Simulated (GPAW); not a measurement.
# Ti K ELNES/XANES of Ti3AlN (Pm-3m) from DFT, part 2 of 2

What does one-electron theory with a core hole give for the Ti K edge of Ti3AlN (Pm-3m)?

GPAW 26.7.0; X-ray absorption from dipole matrix elements to empty bands, plane-wave PAW LDA.

So far. Step 2 (Ground state of the crystal): The mesh shows no gap, so the system is treated as a metal and the core electron is put at the Fermi level (neutral cell). Step 3 (Spectrum without a core hole, Ti atom 1): Main maxima below 30 eV (height): 0.4 eV (0.53), 5.3 eV (0.70), 7.8 eV (1.22), 13.2 eV (1.70), 18.1 eV (1.63) and 23.1 eV (1.22). A K edge sees empty p states, which here mix into the lowest empty bands, so that weight starts at the zero.

## Step 5: Spectrum with XCH, Ti atom 1

The holes are 7.1 Å apart. In GPAW the data set carries the hole's charge, so charge=0 means a charged cell and charge=-1 a neutral one. The excited electron is kept in the cell, where it fills the lowest empty states and screens the hole. After the field has converged, empty bands are computed with the density fixed and the dipole matrix elements are summed.

xas.py

```python
import numpy as np
from ase import Atoms
from ase.parallel import parprint, paropen
from gpaw import GPAW, PW, FermiDirac, Mixer, MixerDif, setup_paths
from gpaw.test import gen
setup_paths.insert(0, '.')
gen('Ti', name='fch1s', xcname='LDA', corehole=(1, 0, 1), write_xml=True)
from gpaw.mpi import world
world.barrier()

atoms = Atoms('Ti12Al4N4',
    cell=[[4.11700859, 4.11700859, 4.11700859],
     [-4.11700859, 4.11700859, -4.11700859],
     [-4.11700859, 4.11700859, 4.11700859]],
    scaled_positions=[[0.25, 0, 0.25],
     [0.75, 0.5, 0.25],
     [0.25, 0.5, 0.75],
     [0.75, 0, 0.75],
     [0.5, 0.25, 0.75],
     [0, 0.75, 0.75],
     [0.5, 0.75, 0.25],
     [0, 0.25, 0.25],
     [0.25, 0.75, 0],
     [0.75, 0.25, 0],
     [0.25, 0.25, 0.5],
     [0.75, 0.75, 0.5],
     [0, 0, 0],
     [0.5, 0.5, 0],
     [0, 0.5, 0.5],
     [0.5, 0, 0.5],
     [0.5, 0, 0],
     [0, 0.5, 0],
     [0.5, 0.5, 0.5],
     [0, 0, 0.5]],
    pbc=True)
atoms.calc = calc = GPAW(legacy_gpaw=True, mode=PW(500), xc='LDA', setups={0: 'fch1s'},
    kpts={'size': (4, 4, 4), 'gamma': True}, occupations=FermiDirac(0.1),
    charge=-1, mixer=Mixer(0.1, 5, 50), maxiter=150,
    convergence={'density': 0.0001}, txt='scf.txt')
energy = atoms.get_potential_energy() + calc.get_reference_energy()
ef = calc.get_fermi_level()
out = dict(energy=energy, fermi=ef, forces=atoms.get_forces().tolist())
parprint(f'all-electron energy {energy:.4f} eV, Fermi level {ef:.4f} eV')
ev = np.array([[calc.get_eigenvalues(k, s) for k in range(len(calc.get_ibz_k_points()))] for s in range(calc.get_number_of_spins())])
out['homo'], out['lumo'], out['counts'] = ev[ev < ef].max(), ev[ev > ef].min(), sorted(set((ev < ef).sum((0, 2)).tolist()))
out['filled'] = (ev[:, 0] < ef).sum(1).tolist()

from ase.units import Ha
from gpaw.xas import dipole_matrix_elements
nb = int(calc.get_number_of_electrons() / 2) + 229
top, nb = nb, nb + 8 + nb // 12
nscf = calc.fixed_density(kpts={'size': (5, 5, 5), 'gamma': True}, nbands=nb,
    convergence={'bands': top, 'eigenstates': 1e-5}, maxiter=60, txt='nscf.txt')
cell = atoms.cell.array
ops = [cell.T @ U.T @ np.linalg.inv(cell.T) for U in nscf.wfs.kd.symmetry.op_scc]
E = np.arange(-6, 34, 0.1)
fwhm = np.interp(E, [4, 25], [0.94, 3.5])
Y, X, zero, highest = 0, 0, 1e9, 1e9
for spin in range(nscf.get_number_of_spins()):
    wfs = nscf.wfs
    A = dipole_matrix_elements(wfs.setups[0])
    eps = np.zeros((wfs.kd.nibzkpts, nb))
    d = np.zeros((3, A.shape[1], wfs.kd.nibzkpts, nb), complex)
    for kpt in wfs.kpt_u:
        if kpt.s == spin and 0 in kpt.P_ani:
            eps[kpt.k] = kpt.eps_n * Ha
            d[:, :, kpt.k] = (kpt.weight * wfs.nspins / 2) ** 0.5 * np.inner(A, kpt.P_ani[0])
    world.sum(eps)
    world.sum(d)
    T = np.einsum('amkn,bmkn->abkn', d, d.conj()).real
    T = sum(np.einsum('ai,ijkn,bj->abkn', R, T, R) for R in ops) / len(ops)
    empty = eps > ef
    zero, highest = min(zero, eps[empty].min()), min(highest, eps[:, top - 1].min())
    lines = [(eps, T, empty)] if spin == 0 else lines + [(eps, T, empty)]
for eps, T, empty in lines:
    f = np.einsum('aakn->akn', T).reshape(3, -1)
    x = eps.ravel() - zero
    w = np.interp(x, E, fwhm) / 2.35482
    g = np.exp(-0.5 * ((E[:, None] - x) / w) ** 2) / (w * (2 * np.pi) ** 0.5)
    Y = Y + (f * empty.ravel()) @ g.T
    X = X + (f * ~empty.ravel()) @ g.T
out.update(E=E.round(2).tolist(), xas=Y.tolist(), xes=X.tolist(), zero=zero, valid=highest - zero, nk=len(eps), nb=nb)
for i in range(0, len(E), 10):
    parprint(f'{E[i]:7.2f}', *(f'{v:10.3e}' for v in Y[:, i]))
import json
with paropen('out.json', 'w') as f:
    json.dump(out, f)
```

The run is started by

```
> OMP_NUM_THREADS=1 mpirun -n 4 gpaw python xas.py
```

Numbers of over 12 decimals in the logs are rounded to 6 here.

Output:

```text
Input parameters:
  charge: -1
  convergence: {density: 0.0001}
  kpts: {gamma: True,
         size: (4, 4, 4)}
  maxiter: 150
  mixer: {backend: pulay,
          beta: 0.1,
          method: separate,
          nmaxold: 5,
          weight: 50}
  mode: {ecut: 500.0,
         name: pw}
  occupations: {fixmagmom: False,
                name: fermi-dirac,
                width: 0.1}
  setups: {0: fch1s}

Initialize ...

[... PAW data sets ...]

Reference energy: -305302.232374  # eV

Spin-paired calculation

[... convergence settings ...]
Symmetries present (total): 4
  [... symmetry matrices ...]

64 k-points: 4 x 4 x 4 Monkhorst-Pack grid + [1/8,1/8,1/8]
18 k-points in the irreducible part of the Brillouin zone
       k-points in crystal coordinates                weights
   0:     0.00000000    0.00000000    0.00000000          1/64
   1:     0.00000000    0.25000000    0.00000000          2/64
   2:     0.00000000    0.50000000    0.00000000          1/64
   3:     0.25000000   -0.25000000   -0.25000000          2/64
   4:     0.25000000    0.00000000    0.00000000          8/64
   5:     0.25000000    0.00000000    0.25000000          2/64
   6:     0.25000000    0.25000000   -0.25000000          2/64
   7:     0.25000000    0.25000000    0.25000000          4/64
   8:     0.25000000    0.50000000   -0.25000000          4/64
   9:     0.25000000    0.50000000    0.00000000          8/64
          ...
  17:     0.50000000    0.50000000    0.50000000          1/64

Wave functions: Plane wave expansion
  Cutoff energy: 500.000 eV
  Number of coefficients (min, max): 7011, 7164
  Pulay-stress correction: 0.000000 eV/Ang^3 (de/decut=0.000000)
  Using FFTW library
  Wavefunction extrapolation:
    Improved wavefunction reuse through dual PAW basis

Occupation numbers: Fermi-Dirac:
  width: 0.1000  # eV

Eigensolver
   Davidson(niter=2)

Densities:
  Coarse grid: 40*40*40 grid
  Fine grid: 80*80*80 grid
  Total Charge: 0.000000

Density mixing:
  Method: separate
  Backend: pulay
  Linear mixing parameter: 0.1
  old densities: 5
  Width of damping distribution: 1.1
  Damping of long wavelength oscillations: 50

[... Hamiltonian set-up ...]
Number of atoms: 20
Number of atomic orbitals: 188
Number of bands in calculation: 111
Number of valence electrons: 177
Bands to converge: occupied

... initialized

Initializing position-dependent things.

Density initialized from atomic densities
Creating initial wave functions:
  111 bands from LCAO basis set

                          Ti

                     Ti
                       TiAl
                Ti   N    Ti

                    Ti        Ti
           Ti      N Ti Ti   N
               Al        Al
                   Ti

                    TiAl
                   N

Atomic positions and initial magnetic moments

Positions:
   0 Ti     0.000000    2.058504    2.058504    ( 0.0000,  0.0000,  0.0000)
   1 Ti    -0.000000    6.175513    2.058504    ( 0.0000,  0.0000,  0.0000)
   2 Ti    -4.117009    6.175513    2.058504    ( 0.0000,  0.0000,  0.0000)
   3 Ti    -0.000000    6.175513    6.175513    ( 0.0000,  0.0000,  0.0000)
   4 Ti    -2.058504    6.175513    4.117009    ( 0.0000,  0.0000,  0.0000)
   5 Ti    -6.175513    6.175513    0.000000    ( 0.0000,  0.0000,  0.0000)
   6 Ti    -2.058504    6.175513    0.000000    ( 0.0000,  0.0000,  0.0000)
[...]
17 N     -2.058504    2.058504   -2.058504    ( 0.0000,  0.0000,  0.0000)
  18 N     -2.058504    6.175513    2.058504    ( 0.0000,  0.0000,  0.0000)
  19 N     -2.058504    2.058504    2.058504    ( 0.0000,  0.0000,  0.0000)

Unit cell:
           periodic     x           y           z      points  spacing
  1. axis:    yes    4.117009    4.117009    4.117009    40     0.1456
  2. axis:    yes   -4.117009    4.117009   -4.117009    40     0.1456
  3. axis:    yes   -4.117009    4.117009    4.117009    40     0.1456

  Lengths:   7.130868   7.130868   7.130868
  Angles:   70.528779  70.528779 109.471221

Effective grid spacing dv^(1/3) = 0.1634

iter:   1  -218.605598
iter:   2  -184.695158   -0.04  -1.05
iter:   3  -176.273715   -0.63  -1.29
iter:   4  -177.952781   -0.16  -1.41
iter:   5  -175.360208   -0.65  -1.39
iter:   6  -174.114765   -1.47  -1.62
iter:   7  -176.269652   -1.08  -1.66
iter:   8  -174.754618   -1.23  -1.62
iter:   9  -174.125817   -0.87  -1.84
iter:  10  -174.059876   -1.37  -2.05
iter:  11  -174.062540c  -2.46  -2.34
iter:  12  -174.242984   -1.44  -2.38
iter:  13  -174.011195   -2.06  -2.17
iter:  14  -174.008611   -2.24  -2.71
iter:  15  -174.006764c  -3.58  -2.97
iter:  16  -174.006676c  -4.13  -3.18
iter:  17  -174.006384c  -4.41  -3.32
iter:  18  -174.006392c  -4.62  -3.59
iter:  19  -174.006352c  -5.19  -3.67
iter:  20  -174.006330c  -5.42  -3.81
iter:  21  -174.006272c  -5.80  -4.13c
iter:  22  -174.006267c  -5.81  -4.09c
iter:  23  -174.006269c  -6.31  -4.22c
iter:  24  -174.006274c  -6.42  -4.32c
iter:  25  -174.006272c  -6.35  -4.43c
iter:  26  -174.006282c  -6.96  -4.70c
iter:  27  -174.006287c  -6.75  -4.84c
iter:  28  -174.006282c  -7.20  -5.03c
iter:  29  -174.006279c  -7.50c -5.16c

Converged after 29 iterations.

Dipole moment: (-0.000000, 0.206321, 0.206321) |e|*Ang

Energy contributions relative to reference atoms: (reference = -305302.232374)

Kinetic:       +134.132388
Potential:     -125.906858
External:        +0.000000
XC:            -180.334259
Entropy (-ST):   -0.691217
Local:           -1.551941
SIC:             +0.000000
--------------------------
Free energy:   -174.351888
Extrapolated:  -174.006279

Showing only first 2 kpts
 Kpt  Band  Eigenvalues  Occupancy
  0    86      8.84534    1.23214
  0    87      8.85633    1.17953
  0    88      8.88141    1.05605
  0    89      9.05786    0.32161

  1    86      8.71364    1.71383
  1    87      8.78124    1.50572
  1    88      8.88431    1.04157
[...]
Fermi level: 8.89263

No gap
No difference between direct/indirect transitions

Forces in eV/Ang:
  0 Ti    0.00000   -0.00000   -0.00000
  1 Ti    0.00000    0.00000    0.00000
  2 Ti    0.00000    0.00000    0.00000
  3 Ti    0.00000    0.00000    0.00000
  4 Ti   -0.15683    0.00000    0.09466
  5 Ti    0.15683   -0.00000   -0.09466
  6 Ti   -0.15683   -0.00000   -0.09466
[...]
17 N     0.00000   -0.00000   -0.00000
 18 N     0.00000   -0.00000   -0.00000
 19 N     0.27366    0.00000    0.00000
Scalar-relativistic atomic LDA calculation for Ti (Titanium, Z=22)
Core hole in 1s state (1s occupation: 1.0)
600 radial gridpoints.
|------------------------------------------------|
|------------------------------------------------|
[... the atom generator's iteration count ...]

Energy contributions:
-------------------------
Kinetic:     +672.671614
XC:           -34.028348
Potential:  -1307.172598
-------------------------
Total:       -668.529332

state      eigenvalue         ekin         rmax
-----------------------------------------------
1s^1.0 :  -187.828620   240.500426        0.045
2s^2.0 :   -22.002726    43.832967        0.262
2p^6.0 :   -18.989232    43.629197        0.209
3s^2.0 :    -2.983269     9.467322        0.829
3p^6.0 :    -2.108060     8.391345        0.840
3d^2.0 :    -0.666650     5.344221        0.850
4s^2.0 :    -0.460559     1.379460        2.509
4p^0.0 :    -0.300118     0.992184        2.957
-----------------------------------------------
(units: Bohr and Hartree)

Generating PAW setup
Kinetic energy of the core from tauc = 593.006444694578
Cutoffs:
rc(s)=2.400
rc(p)=2.000
rc(d)=2.000
rc(vbar)=1.800
rc(comp)=2.300
rc(nct)=2.400

Kinetic energy of the core states: 589.941539
Charge: 1.0
Core electrons: 9.0
Valence electrons: 12.0
Pseudo-core charge: 0.000000
Shape function alpha=1.890
Pseudo-electron charge 5.350237
state    eigenvalue         norm
--------------------------------
3s(2) :    -2.983269     0.223229
4s(2) :    -0.460559     1.020774
3p(6) :    -2.108060     0.336604
4p(0) :    -0.300118     0.967107
3d(2) :    -0.666650     0.421304
*d    :     0.333350
--------------------------------

Diagonalizing with gridspacing h=0.050

state   all-electron     PAW
-------------------------------
3s:      -2.983269    -2.983558
3p:      -2.108060    -2.108705
3d:      -0.666650    -0.667242
*f:                   -0.026873
-------------------------------
all-electron energy -305476.2387 eV, Fermi level 8.8926 eV
[...]
31.00  4.687e-07  4.533e-07  4.533e-07
  32.00  4.621e-07  4.715e-07  4.715e-07
  33.00  4.505e-07  4.611e-07  4.611e-07
```

Run time: 14 min. Hardware: 4 MPI ranks of Arm Neoverse V2, shared host; peak memory 1 GiB.

The Ti K spectrum, Ti atom 1, excited-electron core hole (neutral cell) (energy from the lowest empty level; intensity scaled to a mean of 1 over the first 20 eV):

| E (eV) | intensity |
| --- | --- |
| -2.0 | 0.00 |
| -1.5 | 0.00 |
| -1.0 | 0.01 |
| -0.5 | 0.09 |
| 0.0 | 0.36 |
| 0.5 | 0.45 |
| 1.0 | 0.36 |
| 1.5 | 0.39 |
| 2.0 | 0.34 |
| 2.5 | 0.28 |
| 3.0 | 0.27 |
| 3.5 | 0.33 |
| 4.0 | 0.43 |
| 4.5 | 0.57 |
| 5.0 | 0.65 |
| 5.5 | 0.61 |
| 6.0 | 0.58 |
| 6.5 | 0.75 |
| 7.0 | 1.04 |
| 7.5 | 1.22 |
| 8.0 | 1.17 |
| 8.5 | 0.94 |
| 9.0 | 0.72 |
| 9.5 | 0.63 |
| 10.0 | 0.67 |
| 10.5 | 0.79 |
| 11.0 | 0.98 |
| 11.5 | 1.22 |
| 12.0 | 1.46 |
| 12.5 | 1.64 |
| 13.0 | 1.71 |
| 13.5 | 1.67 |
| 14.0 | 1.54 |
| 14.5 | 1.40 |
| 15.0 | 1.30 |
| 15.5 | 1.28 |
| 16.0 | 1.32 |
| 16.5 | 1.41 |
| 17.0 | 1.51 |
| 17.5 | 1.59 |
| 18.0 | 1.61 |
| 18.5 | 1.57 |
| 19.0 | 1.46 |
| 19.5 | 1.33 |
| 20.0 | 1.22 |
| 20.5 | 1.15 |
| 21.0 | 1.13 |
| 21.5 | 1.14 |
| 22.0 | 1.15 |
| 22.5 | 1.16 |
| 23.0 | 1.17 |
| 23.5 | 1.18 |
| 24.0 | 1.18 |
| 24.5 | 1.18 |
| 25.0 | 1.17 |
| 25.5 | 1.15 |
| 26.0 | 1.12 |
| 26.5 | 1.09 |
| 27.0 | 1.06 |
| 27.5 | 1.03 |
| 28.0 | 1.00 |
| 28.5 | 0.98 |
| 29.0 | 0.97 |
| 29.5 | 0.97 |
| 30.0 | 0.98 |
| 30.5 | 0.99 |
| 31.0 | 1.01 |
| 31.5 | 1.02 |
| 32.0 | 1.03 |

Main maxima below 30 eV (height): 0.4 eV (0.46), 5.0 eV (0.65), 7.7 eV (1.23), 13.0 eV (1.71), 17.9 eV (1.61) and 24.3 eV (1.18). 

The total-energy difference is 4969.75 eV. One term is added: -22.68 eV, since the hole is spin-paired here and a spin-polarised one costs that much less in the free atom (computed apart). The photon energy is then 4947.07 eV. The tabulated edge of the element is 4966 eV. The functional leaves an error in such absolute values: in the free atom LDA prices this hole 13.2 eV below PBE (computed apart), and PBE is itself good to a few eV.

## Step 6: What the core hole does

Both curves are counted from their own zero, so only the shift of weight within the empty states shows.

| E (eV) | no hole | XCH |
| --- | --- | --- |
| -2.0 | 0.00 | 0.00 |
| -1.0 | 0.01 | 0.01 |
| 0.0 | 0.41 | 0.36 |
| 1.0 | 0.40 | 0.36 |
| 2.0 | 0.36 | 0.34 |
| 3.0 | 0.29 | 0.27 |
| 4.0 | 0.45 | 0.43 |
| 5.0 | 0.66 | 0.65 |
| 6.0 | 0.59 | 0.58 |
| 7.0 | 0.98 | 1.04 |
| 8.0 | 1.21 | 1.17 |
| 9.0 | 0.72 | 0.72 |
| 10.0 | 0.64 | 0.67 |
| 11.0 | 0.96 | 0.98 |
| 12.0 | 1.37 | 1.46 |
| 13.0 | 1.69 | 1.71 |
| 14.0 | 1.56 | 1.54 |
| 15.0 | 1.29 | 1.30 |
| 16.0 | 1.24 | 1.32 |
| 17.0 | 1.45 | 1.51 |
| 18.0 | 1.63 | 1.61 |
| 19.0 | 1.53 | 1.46 |
| 20.0 | 1.30 | 1.22 |
| 21.0 | 1.19 | 1.13 |
| 22.0 | 1.20 | 1.15 |
| 23.0 | 1.22 | 1.17 |
| 24.0 | 1.21 | 1.18 |
| 25.0 | 1.21 | 1.17 |
| 26.0 | 1.19 | 1.12 |
| 27.0 | 1.13 | 1.06 |
| 28.0 | 1.07 | 1.00 |
| 29.0 | 1.03 | 0.97 |
| 30.0 | 1.03 | 0.98 |
| 31.0 | 1.05 | 1.01 |
| 32.0 | 1.08 | 1.03 |

With each curve scaled to its own mean, the area from −2 to 6 eV with the hole is 2.7 against 2.9, and the centre of weight from −1 to 20 eV moves by +0.1 eV (first and strongest maxima below 20 eV: 0.4 eV (0.53), 5.3 eV (0.70), 7.8 eV (1.22), 13.2 eV (1.70) and 18.1 eV (1.63) without the hole, 0.4 eV (0.46), 5.0 eV (0.65), 7.7 eV (1.23), 13.0 eV (1.71) and 17.9 eV (1.61) with it), a small effect on these measures.

## Step 7: Outcome

| Item | Value |
| --- | --- |
| absorber and edge | Ti K, atom 1 of the ground-state input (counted from 1) |
| surroundings | 2 N at 2.06 Å (linear, site symmetry 4/mmm) |
| highest intensity below 24 eV | 13.0 eV above the zero, height 1.71 |
| photon energy of the zero, with the added terms | 4947.1 eV (raw 4969.7 eV; LDA puts this hole about 13 eV below PBE, itself good to a few eV) |

The Ti K edge of atom 1, with 2 N at 2.06 Å (linear, site symmetry 4/mmm), has its highest intensity of the first 24 eV at 13.0 eV above the zero, near 4960 eV in photon energy (LDA puts this hole about 13 eV below PBE, itself good to a few eV), 1.7 times the mean level of the first 20 eV (Gaussian full width 0.94 eV up to 4 eV, rising linearly to 3.5 eV at 25 eV). With each curve scaled to its own mean, the area from −2 to 6 eV with the hole is 2.7 against 2.9, and the centre of weight from −1 to 20 eV moves by +0.1 eV (first and strongest maxima below 20 eV: 0.4 eV (0.53), 5.3 eV (0.70), 7.8 eV (1.22), 13.2 eV (1.70) and 18.1 eV (1.63) without the hole, 0.4 eV (0.46), 5.0 eV (0.65), 7.7 eV (1.23), 13.0 eV (1.71) and 17.9 eV (1.61) with it), a small effect on these measures. The strongest dipole feature below the main edge lies at 5.0 eV (height 0.65); the site has an inversion centre, so it comes from p states mixed with the neighbours' empty states, not from local p–d mixing. 1 further run of this session is left out of this account as redundant. Quadrupole 1s→3d transitions, which feed the pre-edge, are not in the dipole spectrum. The structure is a computed Materials Project entry and may be a hypothetical form.

[Banner, clock and machine lines of the logs are left out without a mark of their own.]

[Logs are printed without paths, hosts, clocks, repeated set-up lines and the standing remarks that a program may print on its own settings, such as how far it seeks lower states.]

[Hosts, paths, dates, database ids (printed as entryN), source tags and the programs' standing remarks are cut or masked in the printed files.]

[Lists of maxima count a maximum above −3 eV only where it reaches 4 % of the highest in the window and stands out from its surroundings by 2 % of it (1.5 % where it reaches 55 %); shoulders and weaker maxima are passed over, and of the rest the first, up to two pre-edge ones and the few strongest are named.]
